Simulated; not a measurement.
## CsBr (Pm-3m):V_Br, thermodynamic levels from a 54-atom cell

Wanted: the transition levels of a vacancy in CsBr (Pm-3m), from a cell of 54 host atoms with 1 Br taken out.

Program: an electronic-structure code. Level of theory: place-levels on PBEsol runs: charge-transition levels and formation energies with image-charge correction and potential alignment at the atomic sites; PAW set soft_1. Results are calculated unless marked as measured.

**1. Set-up**

The cell holds 53 atoms: 27 Cs and 26 Br. Cell: a = 12.728 Å, b = 12.728 Å, c = 12.728 Å, α = 90.0°, β = 90.0°, γ = 90.0°. It derives from CsBr (space group Pm-3m). Nearest the centre at fractional (0.500, 0.500, 0.500): Cs52 at 3.67 Å, Cs46 at 3.67 Å, Cs34 at 3.67 Å, Cs50 at 3.67 Å, Cs28 at 3.67 Å, Cs32 at 3.67 Å, Cs44 at 3.67 Å, Cs27 at 3.67 Å.

Coordinates:

```xyz
53
Lattice="12.7279 0.0000 0.0000 0.0000 12.7279 0.0000 0.0000 0.0000 12.7279" Properties=species:S:1:pos:R:3 pbc="T T T"
Cs    0.0000    0.0000    0.0000
Br    2.1213    2.1213    2.1213
Cs    0.0000    0.0000    4.2426
Br    2.1213    2.1213    6.3640
Cs    0.0000    0.0000    8.4853
Br    2.1213    2.1213   10.6066
Cs    0.0000    4.2426    0.0000
Br    2.1213    6.3640    2.1213
Cs    0.0000    4.2426    4.2426
Br    2.1213    6.3640    6.3640
Cs    0.0000    4.2426    8.4853
Br    2.1213    6.3640   10.6066
Cs    0.0000    8.4853    0.0000
Br    2.1213   10.6066    2.1213
Cs    0.0000    8.4853    4.2426
Br    2.1213   10.6066    6.3640
Cs    0.0000    8.4853    8.4853
Br    2.1213   10.6066   10.6066
Cs    4.2426    0.0000    0.0000
Br    6.3640    2.1213    2.1213
Cs    4.2426    0.0000    4.2426
Br    6.3640    2.1213    6.3640
Cs    4.2426    0.0000    8.4853
Br    6.3640    2.1213   10.6066
Cs    4.2426    4.2426    0.0000
Br    6.3640    6.3640    2.1213
Cs    4.2426    4.2426    4.2426
Cs    4.2426    4.2426    8.4853
Br    6.3640    6.3640   10.6066
Cs    4.2426    8.4853    0.0000
Br    6.3640   10.6066    2.1213
Cs    4.2426    8.4853    4.2426
Br    6.3640   10.6066    6.3640
Cs    4.2426    8.4853    8.4853
Br    6.3640   10.6066   10.6066
Cs    8.4853    0.0000    0.0000
Br   10.6066    2.1213    2.1213
Cs    8.4853    0.0000    4.2426
Br   10.6066    2.1213    6.3640
Cs    8.4853    0.0000    8.4853
Br   10.6066    2.1213   10.6066
Cs    8.4853    4.2426    0.0000
Br   10.6066    6.3640    2.1213
Cs    8.4853    4.2426    4.2426
Br   10.6066    6.3640    6.3640
Cs    8.4853    4.2426    8.4853
Br   10.6066    6.3640   10.6066
Cs    8.4853    8.4853    0.0000
Br   10.6066   10.6066    2.1213
Cs    8.4853    8.4853    4.2426
Br   10.6066   10.6066    6.3640
Cs    8.4853    8.4853    8.4853
Br   10.6066   10.6066   10.6066
```

The host's dielectric constants go in as inputs: 2.98 for the electrons alone, 12.13 with the ions, from a response run on this crystal (DFPT, PBEsol) at that run's own cell.

The cell's shortest repeat is 12.7 Å.

**2. The runs of each charge state**

Levels follow from differences of total energies between charge states, each relaxed by itself.

Random displacements of about 0.05 Å break the site symmetry at the start, so that the relaxation can reach a distorted minimum if there is one. Forces are taken at one point at (¼, ¼, ¼). The cell holds 1 electron more than the neutral one, with a uniform background that keeps it neutral on the whole.

The sampling was tested on the host first: at the k-points planned (1x1x1 shifted 0.25 0.25 0.25) its energy lies 0.000 eV an atom from the dense-mesh value, under the bound of 0.02 eV set for this test; that bounds the host's error, not the defect's.

One state's input; the others differ in charge, spin, start and seed, and in occupations where the table says so.

Input file qm1.relax/input.yaml:

```yaml
crystal:
  lattice:
    - [4.24264393, 0.0, 0.0]
    - [0.0, 4.24264393, 0.0]
    - [0.0, 0.0, 4.24264393]
  atoms:
    - { symbol: Cs, position: [0.0, 0.0, 0.0] }
    - { symbol: Br, position: [0.5, 0.5, 0.5] }
  supercell: [3, 3, 3]
  defects: [{ vacancy: 27 }]
total_charge: -1
basis:
  ecutwfc: 420
  xc_grid: 2
hamiltonian:
  xc: pbesol
  pseudopotentials: { kind: paw, paw: { folder: soft_1 }, xc_functional: pbe }
kpoints:
  mp_grid: { grid: [1, 1, 1], shift: [0.25, 0.25, 0.25] }
scf:
  occupations: { method: fixed }
  max_iter: 60
output:
  forces: true
  charged_corrections: { epsilon: 2.98, static_epsilon: 12.13 }
relax:
  f_tol: 0.02
  max_steps: 80
  random_displacement: { amplitude: 0.05, seed: 9085 }
checkpoint:
  write: "../qm1.relax.run"
  compress: false
  write_wavefunctions: true
  write_every: 100000
```

Command:

```
> dft run input.yaml --threads 4 --pin off --max-ram 15073MiB --backend cpu --events-out ev --progress --plain --runs-dir out
```

Defect states can disperse in a cell of this size, so the energy is taken again at a 2×2×2 shifted mesh, on the relaxed structure.

The run of this state that the levels use, under PBEsol:

Input file qm1.point/input.yaml:

```yaml
crystal:
  checkpoint: "../qm1.relax.run"
  host: checkpoint
total_charge: -1
basis:
  ecutwfc: 420
  xc_grid: 2
hamiltonian:
  xc: pbesol
  pseudopotentials: { kind: paw, paw: { folder: soft_1 }, xc_functional: pbe }
kpoints:
  mp_grid: { grid: [2, 2, 2], shift: [0.5, 0.5, 0.5] }
scf:
  occupations: { method: fermi_dirac, width: 0.01 }
  max_iter: 60
output:
  forces: true
  eigenvalues: true
  charged_corrections:
    epsilon: 2.98
    static_epsilon: 12.13
    defect_position: [0.5, 0.5, 0.5]
  eigenstates: { localisation: true }
  populations: true
  band_densities: [{ bands: [v1, v1] }, { bands: [c1, c1] }]
  write_density: true
  write_potential: true
  volumetric_format: npy
  elf: true
checkpoint:
  read: "../qm1.relax.run"
  write: "../qm1.point.run"
  compress: false
  write_wavefunctions: false
  write_every: 100000
```

Relaxations under PBEsol at one point at (¼, ¼, ¼); times on 4 threads of Arm Neoverse V2, shared host:

| charge | moment (μB) | occupations | outcome | steps | largest displacement against the far atoms (Å) | time |
| --- | --- | --- | --- | --- | --- | --- |
| −1 | 0 | fixed | converged | 3 | 0.07 | 70 s |
| 0 | 1 | fixed | converged | 3 | 0.02 | 2.5 min |
| +1 | 0 | fixed | converged | 4 | 0.18 | 81 s |
| −1 | 2 | fixed | converged | 3 | 0.01 | 3.5 min |

Single points under PBEsol at a 2×2×2 shifted mesh; times on 4 threads of Arm Neoverse V2, shared host:

| charge | moment (μB) | occupations | outcome | time |
| --- | --- | --- | --- | --- |
| −1 | 0 | fermi-dirac | converged | 2.4 min |
| 0 | 1 | fermi-dirac | converged | 6.2 min |
| +1 | 0 | fermi-dirac | converged | 2.7 min |
| −1 | 2 | fermi-dirac | converged | 7.1 min |

Distances (Å) from the ideal centre to the nearest atoms after relaxation with PBEsol:

| charge | moment (μB) | 1. | 2. | 3. | 4. | 5. | 6. |
| --- | --- | --- | --- | --- | --- | --- | --- |
| −1 | 0 | Cs 3.61 | Cs 3.61 | Cs 3.62 | Cs 3.62 | Cs 3.62 | Cs 3.62 |
| −1 | 2 | Cs 3.67 | Cs 3.67 | Cs 3.68 | Cs 3.68 | Cs 3.68 | Cs 3.68 |
| 0 | 1 | Cs 3.69 | Cs 3.69 | Cs 3.69 | Cs 3.69 | Cs 3.70 | Cs 3.70 |
| +1 | 0 | Cs 3.85 | Cs 3.85 | Cs 3.85 | Cs 3.85 | Cs 3.85 | Cs 3.85 |

**3. Levels against the band edges, PBEsol**

A charged cell interacts with its images and the background, and its potential has another zero than the host's. place-levels removes the first by a point-charge model, screened by the static dielectric constant since the ions have relaxed around the charge, and the second by comparing potentials at atoms far from the defect.

The host is a run of the defect-free crystal in the same cutoffs, grids and k-points, so that basis and sampling errors cancel in part in the differences. The host is run in a cell of 2 atoms on a matching mesh. Its band edges are searched through the zone by a band path, so the gap is smaller than, or equal to, that on the mesh. Chemical potentials are energies per atom of Br (solid Br2 (Cmce)), run with the same functional and cutoff.

Input file levels.point.yaml:

```yaml
host:
  run: host.point.run
states: [qm1.point.run, q0_M1.point.run, qp1.point.run, qm1_M2.point.run]
geometry_from:
  qm1.point.run: qm1.relax.run
  q0_M1.point.run: q0_M1.relax.run
  qp1.point.run: qp1.relax.run
  qm1_M2.point.run: qm1_M2.relax.run
chemical_potentials:
  Br:
    energy: -2736.484622
    dataset: "<sha256 of the dataset>"
epsilon: 2.98
static_epsilon: 12.13
vertical:
  - { from: qm1.point.run, to: qm1.point_neutral.run }
  - { from: qp1.point.run, to: qp1.point_neutral.run }
  - { from: qm1_M2.point.run, to: qm1_M2.point_neutral.run }
```

Command:

```
> dft place-levels levels.point.yaml -- --threads 4 --pin off --max-ram 15073MiB
```

Numbers of over 12 decimals in the logs are rounded to 6 here.

The log of the run:

```text
[... repeated set-up lines and file paths are left out, and long positions are rounded to six places ...]
(+1/0) 3.832 eV above the valence edge, 0.614 eV under the conduction edge
(0/-1) 4.555 eV above the valence edge (+4.692 eV without the band-filling correction), in the conduction band
formation energy of charge +1: +0.110 eV with the Fermi level at the valence edge
formation energy of charge 0: +3.942 eV with the Fermi level at the valence edge
formation energy of charge -1: +8.497 eV with the Fermi level at the valence edge
vertical -1 to 0: no energy, since no alignment is typed
  the change from vertical[0].from (qm1.point.run) to vertical[0].to (qm1.point_neutral.run): by its potential at epsilon 2.98 it stands at 0.499 0.500 0.499, with an rms radius of about 4.4 Å (2.5 2.5 2.5 Å across the planes of the cell's vectors); [...]
vertical +1 to 0: no energy, since no alignment is typed
  the change from vertical[1].from (qp1.point.run) to vertical[1].to (qp1.point_neutral.run): by its potential at epsilon 2.98 it stands at 0.500 0.500 0.500, with an rms radius of about 2.7 Å (1.6 1.6 1.6 Å across the planes of the cell's vectors); [...]
vertical -1 to 0: no energy, since no alignment is typed
  the change from vertical[2].from (qm1_M2.point.run) to vertical[2].to (qm1_M2.point_neutral.run): by its potential at epsilon 2.98 it stands at 0.501 0.497 0.499, with an rms radius of about 9.7 Å (5.6 5.6 5.5 Å across the planes of the cell's vectors); [...]
  edges by pbesol, gap 4.446 eV; the host is sampled to repeats of 36.00 Å
  the defect's cells are sampled to repeats of 36.00 Å, like sampling
  charge +1: -222068.0026 eV with its correction of +0.028 eV, at epsilon 12.13, aligned at sites: -0.1045 eV, mean over 27 atomic sites at or beyond 6.36 Å from the defect at [0.5000, 0.5000, 0.5000], with +0.000000 for the charge's moments and without [...]
  charge 0: +0.000 eV for its dipole among its images, +0.000 omitted
  charge -1: -222052.9222 eV with its correction of +0.247 eV, at epsilon 12.13, aligned at sites: -0.1143 eV, mean over 27 atomic sites at or beyond 6.36 Å from the defect at [0.5000, 0.5000, 0.5000], with +0.000000 for the charge's moments and without [...]
  charge -1: states[3] (qm1_M2.point.run) stands 0.409 eV higher, with a moment of 2.00 μB against 0.00
  states[3] (qm1_M2.point.run): levels filled in part (TS 0.008 eV): its energy is of no whole electron's
  of states[2] (qp1.point.run): its alignment with the host at atomic sites is doubtful: the mean over the far sites moves by -0.1266 eV from their farther parts to their nearer, more than 0.05 eV. [...]
  of states[1] (q0_M1.point.run): stability_check_not_made
  of states[0] (qm1.point.run): it parts from the run at its places by a charge that spreads by about 2.5 Å along one vector (2.2 Å or more is wide), by its potential at epsilon 2.98, taken for that of held ions (one typed too small widens it), where the cell [...]
  of states[3] (qm1_M2.point.run): it parts from the run at its places by a charge that spreads by about 5.6 Å along one vector (2.2 Å or more is wide), by its potential at epsilon 2.98, taken for that of held ions (one typed too small widens it), where the [...]
  of vertical[0].from (qm1.point.run): it parts from the run at its places by a charge that spreads by about 2.5 Å along one vector (2.2 Å or more is wide), by its potential at epsilon 2.98, taken for that of held ions (one typed too small widens it), where [...]
  vertical[2].from (qm1_M2.point.run): levels filled in part (TS 0.008 eV): its energy is of no whole electron's
  of vertical[2].from (qm1_M2.point.run): its moments are held at its close (magnetization.spin_locking), by a field of 0.200 eV a Bohr magneton, and its energy and levels are of the state that this holds: a run that lets them go can end lower; [...]
```

It took 0.38 s on 4 threads of Arm Neoverse V2, shared host.

Under PBEsol the gap is 4.45 eV, (+1/0) 3.83, (0/−1) 4.56 (outside the gap) (with band filling) eV.

Levels between the charges placed, in eV above the valence top:

|  | gap (eV) | (+1/0) | (0/−1) |
| --- | --- | --- | --- |
| PBEsol | 4.45 | 3.83 | 4.56 |

Corrections by state:

| charge | moment (μB) | image terms and alignment (eV) | band filling (eV) | ε used | over the lowest of its charge, as the program ranks them, band filling apart (eV) |
| --- | --- | --- | --- | --- | --- |
| +1 | 0.0 | 0.028 | - | 12.13 | 0.000 |
| 0 | 1.0 | 0.000 | - | - | 0.000 |
| −1 | 0.0 | 0.247 | -0.137 | 12.13 | 0.000 |
| −1 | 2.0 | 0.211 | - | 12.13 | 0.409 |

The charged structures listed were also run neutral, and place-levels reads from each pair, by the potential or the spins, how wide the charge is by which they differ; that can be the carrier of either run.

| charge | rms radius (Å) | spread where it is widest against the cell (Å) | wide from (Å) | reading |
| --- | --- | --- | --- | --- |
| +1 | 2.7 | 1.57 | 2.20 | narrow |
| −1 | 4.4 | 2.54 | 2.20 | wide |

The neutral runs of these pairs need not share the spin of the lowest neutral state, and very wide values only mean spread over the cell.

From the program's caveats on the states, each cut to its opening words:

- charge +1: its alignment with the host at atomic sites is doubtful: the mean over the far sites moves by -0.1266 eV from their farther parts to their nearer, more than [...]
- charge 0 (1 μB): flagged: stability check not made
- charge −1: it parts from the run at its places by a charge that spreads by about 2.5 Å along one vector (2.2 Å or more is wide), by its potential at epsilon 2.98, taken [...]
- charge −1: a band-filling correction moves a carrier to the host's band edge, which changes its energy by -0.137 eV
- charge −1 (2 μB): it parts from the run at its places by a charge that spreads by about 5.6 Å along one vector (2.2 Å or more is wide), by its potential at epsilon 2.98, taken [...]
- charge −1 (2 μB): its moments are held at its close (magnetization.spin_locking), by a field of 0.200 eV a Bohr magneton, and its energy and levels are of the state that this [...]

The host's formation energy from the elements is -1.782 eV per atom; it sets how far the chemical potentials can move.

Limit set by the element alone; other compounds of these elements are not counted. Chemical potentials from the elements' reference states: Br 0.00 eV, Cs -3.56 eV. Formation energy by charge state (Br-rich; gap 4.45 eV):

| charge | at valence top (eV) | at conduction bottom (eV) | correction included (eV) |
| --- | --- | --- | --- |
| +1 | 0.11 | 4.56 | 0.03 |
| 0 | 3.94 | 3.94 | 0.00 |
| −1 | 8.50 | 4.05 | 0.11 |

Fermi level (eV), lowest formation energy (eV) and a bar:
```
     0.00       0.11 
     0.40       0.51 ###
     0.81       0.92 ######
     1.21       1.32 #########
     1.62       1.72 #############
     2.02       2.13 ################
     2.43       2.54 ###################
     2.83       2.94 ######################
     3.23       3.34 #########################
     3.64       3.75 ############################
     4.04       3.94 ##############################
     4.45       3.94 ##############################
```

(Part 1 of 2 ends here.)

[Logs are printed without paths, hosts, clocks, repeated set-up lines and the standing remarks that a program may print on its own settings, such as how far it seeks lower states.]

[Hosts, paths, dates, database ids (printed as entryN), source tags and the programs' standing remarks are cut or masked in the printed files.]

[Where a table of states has a column of steps, it counts the stored structures, which are thinned; the runs took as many ionic steps or more.]

[A defect's name tells the site on which it was built; relaxed atoms can leave that site.]

[For some hosts the program warned that the k-mesh of the response run may be too coarse for force constants and the static dielectric constant; such warnings are not shown here.]
